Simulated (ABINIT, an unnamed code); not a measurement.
# Excitons of CdTe (F-43m): kernels and approximations, part 2 of 3

How far does the k mesh set the exciton binding of CdTe (F-43m)?

ABINIT 10.8.3 and the unnamed code; PBE and many-body steps on it, plane waves. Known limits of the many-body steps: not at the basis limit; mesh may overstate the screening; no spin-orbit coupling; coarse k mesh; bindings not settled in the k mesh.

So far. Step 5 (Excitons): The lowest state lies at 1.441 eV, 0.093 eV under the direct gap. Step 6 (Triplet (no exchange term)): The lowest triplet lies at 1.427 eV; without spin-orbit coupling triplets are dark, so no spectrum is read.

### 7. Beyond Tamm-Dancoff

Level of this step: Bethe-Salpeter equation on PBE with a scissors shift, plane waves, norm-conserving pseudopotentials (ABINIT).

The input, run.abi:

```
acell 3*1.0 Angstrom
rprim 
  0.000000000000 3.240000000000 3.240000000000
  3.240000000000 0.000000000000 3.240000000000
  3.240000000000 3.240000000000 0.000000000000
ntypat 2
znucl 48 52
natom 2
typat 1 2
xred 
  0.000000000000 0.000000000000 0.000000000000
  0.250000000000 0.250000000000 0.250000000000
pp_dirpath "pseudos"
pseudos "Cd.upf, Te.upf"
ecut 47
ngkpt 4 4 4
nshiftk 1
shiftk 0 0 0
kptopt 1
chksymbreak 0
istwfk *1
occopt 1
irdwfk 1
optdriver 99
bs_calctype 1
mbpt_sciss 0.764 eV
bs_loband 20
nband 24
bs_exchange_term 1
bs_coulomb_term 11
bs_coupling 1
bs_algorithm 1
bs_freq_mesh 0 6 0.05 eV
zcut 0.15 eV
ecuteps 4
ecutwfn 23.5
inclvkb 2
irdscr 1
indata_prefix "in"
outdata_prefix "out"
tmpdata_prefix "tmp"
```

The run is started by

```bash
OMP_NUM_THREADS=1 mpirun -n 4 abinit run.abi > log
```

Numbers of over 12 decimals in the logs are rounded to 6 here.

Log:

```text
.Version 10.8.3 of ABINIT. v10.8.2 released Aug 2026.

 Symmetries : space group F-4 3 m (#216); Bravais cF (face-center cubic)
[... echo of the input left out ...]
== DATASET  1 ==================================================================
-   mpi_nproc: 4, omp_nthreads: 1 (-1 if OMP is not activated)

--- !DatasetInfo
iteration_state: {dtset: 1, }
dimensions: {natom: 2, nkpt: 8, mband: 24, nsppol: 1, nspinor: 1, nspden: 1, mpw: 2525, }
cutoff_energies: {ecut:  23.5, pawecutdg:  -1.0, }
electrons: {nelect:   4.40000000E+01, charge:   0.00000000E+00, occopt:   1.00000000E+00, tsmear:   1.00000000E-02, }

 Exciton: Calculation of dielectric properties by solving the Bethe-Salpeter equation
 in frequency domain and reciprocal space on a transitions basis set.
 Based on a program developed by L. Reining, V. Olevano, F. Sottile,
 S. Albrecht, and G. Onida. Incorporated in ABINIT by M. Giantomassi.

.Using double precision arithmetic ; gwpc =  8

[... cell and pseudopotentials left out ...]
--------------------------------------------------------------------------------

 ==== K-mesh for the wavefunctions ====
 Number of points in the irreducible wedge :     8
[... list of points left out ...]
 Together with 24 symmetry operations and time-reversal symmetry
 yields    64 points in the full Brillouin Zone.

 ==== Q-mesh for the screening function ====
 Number of points in the irreducible wedge :     8
[... list of points left out ...]
 Together with 24 symmetry operations and time-reversal symmetry
 yields    64 points in the full Brillouin Zone.

 vcoul_init : cutoff-mode = AUXILIARY_FUNCTION
 q-points for optical limit:   1
     1)      0.000010    0.000020    0.000030
 setmesh: FFT mesh size selected  =    27x   27x   27
[...]
q = (  1.125209  0.000000  0.000000) [r.l.u.]
 q = (  0.000000  1.125209  0.000000) [r.l.u.]
 q = (  0.000000  0.000000  1.125209) [r.l.u.]
 q = (  0.000000  0.974460  0.974460) [r.l.u.]
 q = (  0.974460  0.000000  0.974460) [r.l.u.]
 q = (  0.974460  0.974460  0.000000) [r.l.u.]
 Number of electrons calculated from density =   43.9149; Expected =   44.0000
 average of density, n =  0.095664
 r_s =    1.3564
 omega_plasma =   29.8353 [eV]

. Writing resonant excitonic Hamiltonian on file out_BSR; file size=   0.00 [Gb].
. Writing coupling excitonic Hamiltonian on file out_BSC; file size=   0.00 [Gb].
. Direct diagonalization of the full excitonic Hamiltonian, Matrix size= 768
. Using LAPACK sequential version to solve FHv = ev with H positive definite.
 First excitonic eigenvalue:    1.44 [eV].
 Last  excitonic eigenvalue:   10.33 [eV].

 GW  direct gap       1.53  0.00 [eV]
 EXC direct gap       1.44  0.00 [eV]
 EXC binding energy   0.09  0.00 [eV]

 Excitonic eigenvalues up to the GW energy gap [eV]
385 (  1.44  0.00)
386 (  1.44  0.00)
387 (  1.44  0.00)

 Macroscopic dielectric function:
 omega [eV] <KS_RPA_nlf>  <GW_RPA_nlf>  <BSE>
   0.0000  25.0203   0.0000  15.8855   0.0000  17.2936  -0.0000
   0.0500  25.0765   0.3949  15.8948   0.0574  17.3058   0.0764
   0.1000  25.2471   0.8075  15.9225   0.1154  17.3426   0.1538
[...]
0.4000  29.2601   5.2805  16.5108   0.5188  18.1280   0.7035
   0.4500  30.5875   6.9597  16.6896   0.6042  18.3691   0.8236

 Writing KS-RPA macroscopic dielectric function without local fields to file: out_RPA_NLF_MDF
 Writing GW-RPA macroscopic dielectric function without local fields to file: out_GW_NLF_MDF
 Writing EXC Macroscopic dielectric function to file: out_EXC_MDF

== END DATASET(S) ==============================================================
================================================================================

 -outvars: echo values of variables after computation  --------
           etotal      0.0000000000E+00
            nband          24
             nkpt           8
          spgroup         216
 [... the other variables as echoed above ...]

 Calculation completed.
```

Numbers from this step:

| Property | Result |
| --- | --- |
| direct gap of the transition levels | 1.534 eV |
| transitions in the window | 384 |
| lowest state | 1.44 eV |
| binding of the lowest state below the direct gap | 0.09400 eV |
| Coulomb term of one mesh cell | 0.09698 eV |

The binding is 0.97 times the screened Coulomb term of one mesh cell (0.10 eV), so it is not shown settled.

The lowest state lies at 1.440 eV, 0.094 eV under the direct gap.

### 8. Dielectric constant by perturbation theory

This step: unnamed code; DFT, PBE, linear response to an electric field, plane waves, PAW.

The response to a uniform field gives ε∞, a yardstick for the screening that GW builds on its mesh.

The input, input.yaml:

```yaml
crystal:
  lattice:
    - [0.0, 3.24, 3.24]
    - [3.24, 0.0, 3.24]
    - [3.24, 3.24, 0.0]
  atoms:
    - { symbol: Cd, position: [0.0, 0.0, 0.0] }
    - { symbol: Te, position: [0.25, 0.25, 0.25] }
kpoints:
  mp_grid: { grid: [6, 6, 6] }
hamiltonian:
  xc: pbe
scf:
  occupations: { method: fixed }
dielectric: {}
```

The run is started by

```bash
dft run input.yaml --threads 4 --pin off --max-ram 18432MiB --backend cpu --events-out ev --progress --plain --runs-dir out
```

Log:

```text
Engine: dft, aarch64-unknown-linux-gnu
Pseudopotentials: kind: paw
Pseudopotential: Cd, paw, valence charge 20, recommended cutoff 420 eV (normal), Cd.paw
Pseudopotential: Te, paw, valence charge 16, recommended cutoff 420 eV (normal), Te.paw
Functional definition: PBE
  parameter kappa = 0.804
  parameter beta = 0.066725
  exchange = pbe_x(kappa = kappa, mu = beta*pi^2/3)
  correlation = pbe_c(beta = beta)
[...]
site 0:
         2.18117    0.00000   -0.00000
        -0.00000    2.18117   -0.00000
        -0.00000   -0.00000    2.18117
    site 1:
        -2.18117   -0.00000    0.00000
         0.00000   -2.18117    0.00000
         0.00000    0.00000   -2.18117
  Z* charge neutrality: 6.003e-4 e pre-enforcement
  solved inside a basis spanned on kpoints, on 8×8×8 k-points transformed towards the longest dipole: ε∞ is read to err by 2.4e-2, Z* by 2.1e-2 e (field_mesh: kpoints solves on kpoints); Z* is corrected for what the basis lacks
[key lines of the parts left out:]
SCF converged after 8 iterations
Free energy (F): -15235.299525 eV
Fermi energy:    7.470157 eV
```

Run time: 16 s. Hardware: 4 threads; peak memory 0.57 GiB; 60 s of CPU time.

The field response gives a mean ε∞ of 8.67, which the model screening below takes as its input.

### 9. Model screening

This step: ABINIT 10.8.3; Bethe-Salpeter equation on PBE with a scissors shift, plane waves, norm-conserving pseudopotentials.

run.abi: that of step 7 with these lines changed.

```diff
@@ -27,8 +27,8 @@
 bs_loband 20
-nband 24
+nband 26
 bs_exchange_term 1
-bs_coulomb_term 11
-bs_coupling 1
-bs_algorithm 1
-bs_freq_mesh 0 6 0.05 eV
+bs_coulomb_term 21
+bs_coupling 0
+bs_algorithm 2
+bs_freq_mesh 0 8 0.05 eV
 zcut 0.15 eV
@@ -37,3 +37,6 @@
 inclvkb 2
-irdscr 1
+mdf_epsinf 8.67
+irdden 1
+bs_haydock_niter 300
+bs_haydock_tol -0.02 0
 indata_prefix "in"
```

The run is started by

```bash
OMP_NUM_THREADS=1 mpirun -n 4 abinit run.abi > log
```

Log:

```text
.Version 10.8.3 of ABINIT. v10.8.2 released Aug 2026.

 Symmetries : space group F-4 3 m (#216); Bravais cF (face-center cubic)
[... echo of the input left out ...]
== DATASET  1 ==================================================================
-   mpi_nproc: 4, omp_nthreads: 1 (-1 if OMP is not activated)

--- !DatasetInfo
iteration_state: {dtset: 1, }
dimensions: {natom: 2, nkpt: 8, mband: 26, nsppol: 1, nspinor: 1, nspden: 1, mpw: 2525, }
cutoff_energies: {ecut:  23.5, pawecutdg:  -1.0, }
[...]
0.0500  25.8973   0.3953  16.6274   0.0576  19.5913   0.1083
   0.1000  26.0681   0.8081  16.6553   0.1159  19.6428   0.2184
[...]
0.4000  30.0843   5.2831  17.2457   0.5206  20.7631   1.0441
   0.4500  31.4126   6.9626  17.4252   0.6062  21.1150   1.2396

== END DATASET(S) ==============================================================
================================================================================

 -outvars: echo values of variables after computation  --------
           etotal      0.0000000000E+00
            nband          26
             nkpt           8
          spgroup         216
 [... the other variables as echoed above ...]

 Calculation completed.
```

This step gave:

```yaml
direct_gap_of_the_transition_levels: 1.534 eV
transitions_in_the_window: 768
coulomb_term_of_one_mesh_cell: 0.2889 eV
```

The ε₂ has structure finer than the step of the table below, so its rows give means over 0.25 eV, whole bins alone (the curve runs from 0 to 7.95 eV). Peaks (eV: height): BSE 1.250: 45.1, 2.900: 33.5, 4.850: 23.5; no electron-hole interaction 1.550: 41.2, 3.200: 30.2, 5.150: 29.5, 6.350: 9.74; Kohn-Sham, no shift 0.750: 40.5, 2.450: 30.0, 4.350: 29.5, 5.600: 9.83.

Mean over the three Cartesian directions of q; broadening 0.15 eV; transition window only. Limits: finite bands, cutoff and mesh; no spin-orbit coupling; exciton not shown settled in the k mesh. ε₂ against photon energy; means over each step:

| photon energy (eV) | BSE | no electron-hole interaction | Kohn-Sham, no shift |
| --- | --- | --- | --- |
| 0.25 | 0.594 | 0.306 | 2.55 |
| 0.50 | 1.52 | 0.714 | 10.7 |
| 0.75 | 3.74 | 1.44 | 33.4 |
| 1.00 | 13.0 | 3.22 | 14.3 |
| 1.25 | 36.9 | 10.4 | 4.31 |
| 1.50 | 14.8 | 33.3 | 2.50 |
| 1.75 | 4.70 | 15.8 | 2.52 |
| 2.00 | 2.89 | 4.72 | 4.39 |
| 2.25 | 3.11 | 2.69 | 14.5 |
| 2.50 | 6.09 | 2.61 | 26.4 |
| 2.75 | 21.6 | 4.29 | 11.7 |
| 3.00 | 24.6 | 13.5 | 4.06 |
| 3.25 | 9.01 | 26.7 | 2.77 |
| 3.50 | 3.55 | 12.6 | 3.41 |
| 3.75 | 2.62 | 4.28 | 8.20 |
| 4.00 | 3.42 | 2.83 | 18.0 |
| 4.25 | 8.87 | 3.35 | 22.6 |
| 4.50 | 17.4 | 7.70 | 22.0 |
| 4.75 | 19.7 | 17.8 | 8.47 |
| 5.00 | 15.6 | 21.9 | 3.84 |
| 5.25 | 6.64 | 22.8 | 3.48 |
| 5.50 | 3.14 | 9.01 | 7.19 |
| 5.75 | 2.68 | 3.96 | 7.52 |
| 6.00 | 5.06 | 3.45 | 7.07 |
| 6.25 | 5.77 | 6.92 | 3.88 |
| 6.50 | 5.73 | 7.68 | 5.31 |
| 6.75 | 3.50 | 7.17 | 4.61 |
| 7.00 | 4.34 | 3.99 | 2.91 |
| 7.25 | 4.92 | 5.17 | 2.30 |
| 7.50 | 3.22 | 4.80 | 2.43 |
| 7.75 | 2.47 | 2.96 | 2.54 |

### 10. Empty states on the mesh, 6×6×6 mesh, 36 bands

This step: DFT, PBE, plane waves, norm-conserving pseudopotentials.

The input, run.abi:

```
acell 3*1.0 Angstrom
rprim 
  0.000000000000 3.240000000000 3.240000000000
  3.240000000000 0.000000000000 3.240000000000
  3.240000000000 3.240000000000 0.000000000000
ntypat 2
znucl 48 52
natom 2
typat 1 2
xred 
  0.000000000000 0.000000000000 0.000000000000
  0.250000000000 0.250000000000 0.250000000000
pp_dirpath "pseudos"
pseudos "Cd.upf, Te.upf"
ecut 47
ngkpt 6 6 6
nshiftk 1
shiftk 0.11 0.21 0.31
kptopt 3
chksymbreak 0
iscf -2
irdden 1
istwfk *1
nband 36
nbdbuf 4
tolwfr 1e-09
nstep 60
prtvol 0
indata_prefix "in"
outdata_prefix "out"
tmpdata_prefix "tmp"
```

Log:

```text
.Version 10.8.3 of ABINIT. v10.8.2 released Aug 2026.

 Symmetries : space group F-4 3 m (#216); Bravais cF (face-center cubic)
[... echo of the input left out ...]
== DATASET  1 ==================================================================
-   mpi_nproc: 4, omp_nthreads: 1 (-1 if OMP is not activated)

--- !DatasetInfo
iteration_state: {dtset: 1, }
dimensions: {natom: 2, nkpt: 216, mband: 36, nsppol: 1, nspinor: 1, nspden: 1, mpw: 7089, }
cutoff_energies: {ecut:  47.0, pawecutdg:  -1.0, }
[...]
-0.10606   -0.09671   -0.09668    0.18858    0.19674    0.19755    0.23555    0.36605
   0.36937    0.37022    0.47684    0.53341    0.54361    0.56999    0.57077    0.58184
   0.66516    0.88940    0.89331    0.89452
 prteigrs : prtvol=0 or 1, do not print more k-points.

== END DATASET(S) ==============================================================
================================================================================

 -outvars: echo values of variables after computation  --------
            nband          36
             nkpt         216
          spgroup         216
 [... the other variables as echoed above ...]

 Calculation completed.
```

Numbers from this step:

* gap: 1.034 eV
* k of the valence top: 0.0183, 0.035, 0.0517
* k of the conduction bottom: 0.0183, 0.035, 0.0517
* least direct gap: 1.034 eV
* k points computed: 216
* lowest point of the top converged band, above the valence top: 10.46 eV

On this mesh the gap is 1.034 eV.

### 11. Denser, shifted k mesh (6×6×6)

This step: Bethe-Salpeter equation on PBE with a scissors shift, plane waves, norm-conserving pseudopotentials.

run.abi: that of step 10 with these lines changed.

```diff
@@ -20,10 +20,23 @@
 chksymbreak 0
-iscf -2
+istwfk *1
+occopt 1
+irdwfk 1
+optdriver 99
+bs_calctype 1
+mbpt_sciss 0.764 eV
+bs_loband 20
+nband 26
+bs_exchange_term 1
+bs_coulomb_term 21
+bs_coupling 0
+bs_algorithm 2
+bs_freq_mesh 0 8 0.05 eV
+zcut 0.15 eV
+ecuteps 3
+ecutwfn 23.5
+inclvkb 2
+mdf_epsinf 8.67
 irdden 1
-istwfk *1
-nband 36
-nbdbuf 4
-tolwfr 1e-09
-nstep 60
-prtvol 0
+bs_haydock_niter 300
+bs_haydock_tol -0.02 0
 indata_prefix "in"
```

Log:

```text
.Version 10.8.3 of ABINIT. v10.8.2 released Aug 2026.

 Symmetries : space group F-4 3 m (#216); Bravais cF (face-center cubic)
[... echo of the input left out ...]
== DATASET  1 ==================================================================
-   mpi_nproc: 4, omp_nthreads: 1 (-1 if OMP is not activated)

--- !DatasetInfo
iteration_state: {dtset: 1, }
dimensions: {natom: 2, nkpt: 216, mband: 26, nsppol: 1, nspinor: 1, nspden: 1, mpw: 2532, }
cutoff_energies: {ecut:  23.5, pawecutdg:  -1.0, }
[...]
0.0500   9.4091   0.0249   7.6885   0.0079   8.4098   0.0116
   0.1000   9.4209   0.0502   7.6924   0.0158   8.4155   0.0233
[...]
0.4000   9.6774   0.2429   7.7719   0.0662   8.5332   0.0995
   0.4500   9.7579   0.2903   7.7951   0.0756   8.5680   0.1142

== END DATASET(S) ==============================================================
================================================================================

 -outvars: echo values of variables after computation  --------
           etotal      0.0000000000E+00
            nband          26
             nkpt         216
          spgroup         216
 [... the other variables as echoed above ...]

 Calculation completed.
```

Numbers from this step:

```yaml
direct_gap_of_the_transition_levels: 1.798 eV
transitions_in_the_window: 2592
coulomb_term_of_one_mesh_cell: 0.1926 eV
```

The ε₂ has structure finer than the step of the table below, so its rows give means over 0.2 eV, whole bins alone (the curve runs from 0 to 7.95 eV). Peaks (eV: height): BSE 1.60: 4.55, 3.20: 12.3, 4.95: 12.6, 6.40: 7.19; no electron-hole interaction 1.80: 3.88, 3.45: 10.0, 5.25: 14.5; Kohn-Sham, no shift 1.05: 3.85, 2.70: 9.95, 4.45: 14.4.

Mean over the three Cartesian directions of q; broadening 0.15 eV; transition window only. Limits: finite bands, cutoff and mesh; no spin-orbit coupling; exciton not shown settled in the k mesh. Table of ε₂ by photon energy; means over each step:

| photon energy (eV) | BSE | no electron-hole interaction | Kohn-Sham, no shift |
| --- | --- | --- | --- |
| 0.2 | 0.0460 | 0.0310 | 0.101 |
| 0.4 | 0.0970 | 0.0646 | 0.236 |
| 0.6 | 0.160 | 0.104 | 0.491 |
| 0.8 | 0.249 | 0.155 | 1.24 |
| 1.0 | 0.399 | 0.228 | 3.24 |
| 1.2 | 0.726 | 0.355 | 2.50 |
| 1.4 | 1.79 | 0.638 | 1.42 |
| 1.6 | 4.08 | 1.58 | 1.42 |
| 1.8 | 2.81 | 3.47 | 2.73 |
| 2.0 | 1.76 | 2.25 | 4.10 |
| 2.2 | 2.05 | 1.38 | 5.21 |
| 2.4 | 4.18 | 1.58 | 6.48 |
| 2.6 | 5.88 | 3.09 | 9.03 |
| 2.8 | 7.59 | 4.27 | 8.65 |
| 3.0 | 9.25 | 5.51 | 5.82 |
| 3.2 | 11.8 | 6.79 | 5.74 |
| 3.4 | 8.80 | 9.43 | 7.26 |
| 3.6 | 6.14 | 8.10 | 8.44 |
| 3.8 | 7.02 | 5.61 | 9.21 |
| 4.0 | 8.65 | 6.00 | 9.87 |
| 4.2 | 9.24 | 7.50 | 10.7 |
| 4.4 | 9.59 | 8.61 | 13.5 |
| 4.6 | 9.59 | 9.39 | 12.6 |
| 4.8 | 10.8 | 9.92 | 9.27 |
| 5.0 | 12.1 | 11.1 | 7.83 |
| 5.2 | 8.53 | 13.9 | 7.64 |
| 5.4 | 6.32 | 11.9 | 7.80 |
| 5.6 | 5.62 | 8.89 | 8.33 |
| 5.8 | 5.58 | 7.73 | 8.84 |
| 6.0 | 5.68 | 7.67 | 7.74 |
| 6.2 | 6.29 | 7.87 | 6.48 |
| 6.4 | 7.07 | 8.50 | 5.73 |
| 6.6 | 6.37 | 8.74 | 5.25 |
| 6.8 | 5.36 | 7.50 | 4.71 |
| 7.0 | 4.83 | 6.30 | 4.39 |
| 7.2 | 4.58 | 5.65 | 3.60 |
| 7.4 | 4.43 | 5.15 | 2.97 |
| 7.6 | 4.36 | 4.66 | 2.51 |
| 7.8 | 3.71 | 4.27 | 2.01 |

### 12. Empty states on the mesh, 8×8×8 mesh, 36 bands

This step: DFT, PBE, plane waves, norm-conserving pseudopotentials.

The input, run.abi:

```
acell 3*1.0 Angstrom
rprim 
  0.000000000000 3.240000000000 3.240000000000
  3.240000000000 0.000000000000 3.240000000000
  3.240000000000 3.240000000000 0.000000000000
ntypat 2
znucl 48 52
natom 2
typat 1 2
xred 
  0.000000000000 0.000000000000 0.000000000000
  0.250000000000 0.250000000000 0.250000000000
pp_dirpath "pseudos"
pseudos "Cd.upf, Te.upf"
ecut 47
ngkpt 8 8 8
nshiftk 1
shiftk 0.11 0.21 0.31
kptopt 3
chksymbreak 0
iscf -2
irdden 1
istwfk *1
nband 36
nbdbuf 4
tolwfr 1e-09
nstep 60
prtvol 0
indata_prefix "in"
outdata_prefix "out"
tmpdata_prefix "tmp"
```

Log:

```text
.Version 10.8.3 of ABINIT. v10.8.2 released Aug 2026.

 Symmetries : space group F-4 3 m (#216); Bravais cF (face-center cubic)
[... echo of the input left out ...]
== DATASET  1 ==================================================================
-   mpi_nproc: 4, omp_nthreads: 1 (-1 if OMP is not activated)

--- !DatasetInfo
iteration_state: {dtset: 1, }
dimensions: {natom: 2, nkpt: 512, mband: 36, nsppol: 1, nspinor: 1, nspden: 1, mpw: 7091, }
cutoff_energies: {ecut:  47.0, pawecutdg:  -1.0, }
[...]
-0.10615   -0.09670   -0.09669    0.19224    0.19738    0.19784    0.23217    0.36691
   0.36880    0.36929    0.47496    0.53792    0.54472    0.56938    0.56988    0.57718
   0.66258    0.89231    0.89453    0.89520
 prteigrs : prtvol=0 or 1, do not print more k-points.

== END DATASET(S) ==============================================================
================================================================================

 -outvars: echo values of variables after computation  --------
            nband          36
             nkpt         512
          spgroup         216
 [... the other variables as echoed above ...]

 Calculation completed.
```

Numbers from this step:

```yaml
gap: 0.9342 eV
k_of_the_valence_top: 0.0138, 0.0263, 0.0388
k_of_the_conduction_bottom: 0.0138, 0.0263, 0.0388
least_direct_gap: 0.9342 eV
k_points_computed: 512
lowest_point_of_the_top_converged_band_above_the_valence_top: 10.32 eV
```

On this mesh the gap is 0.934 eV.

(Continued in part 3 of 3.)

[Paths, hosts, dates, memory and timing lines, banners, echoed tables and standing remarks are left out of the program output.]

[Logs are printed without paths, hosts, clocks, repeated set-up lines and the standing remarks that a program may print on its own settings, such as how far it seeks lower states.]

[Runs of the session that timed out or met a known fault of the program may be left out.]

[Hosts, paths, dates, database ids (printed as entryN), source tags and the programs' standing remarks are cut or masked in the printed files.]

[G0W0 gaps are taken among the corrected bands and points alone; a level outside them can change the order at an edge.]

[Where the unnamed code stands beside ABINIT at settings called matched, ABINIT's density can come from a denser mesh and the files from another edition; pairs whose starting gaps differed by over 0.03 eV were left out, so agreement reads better than it is.]
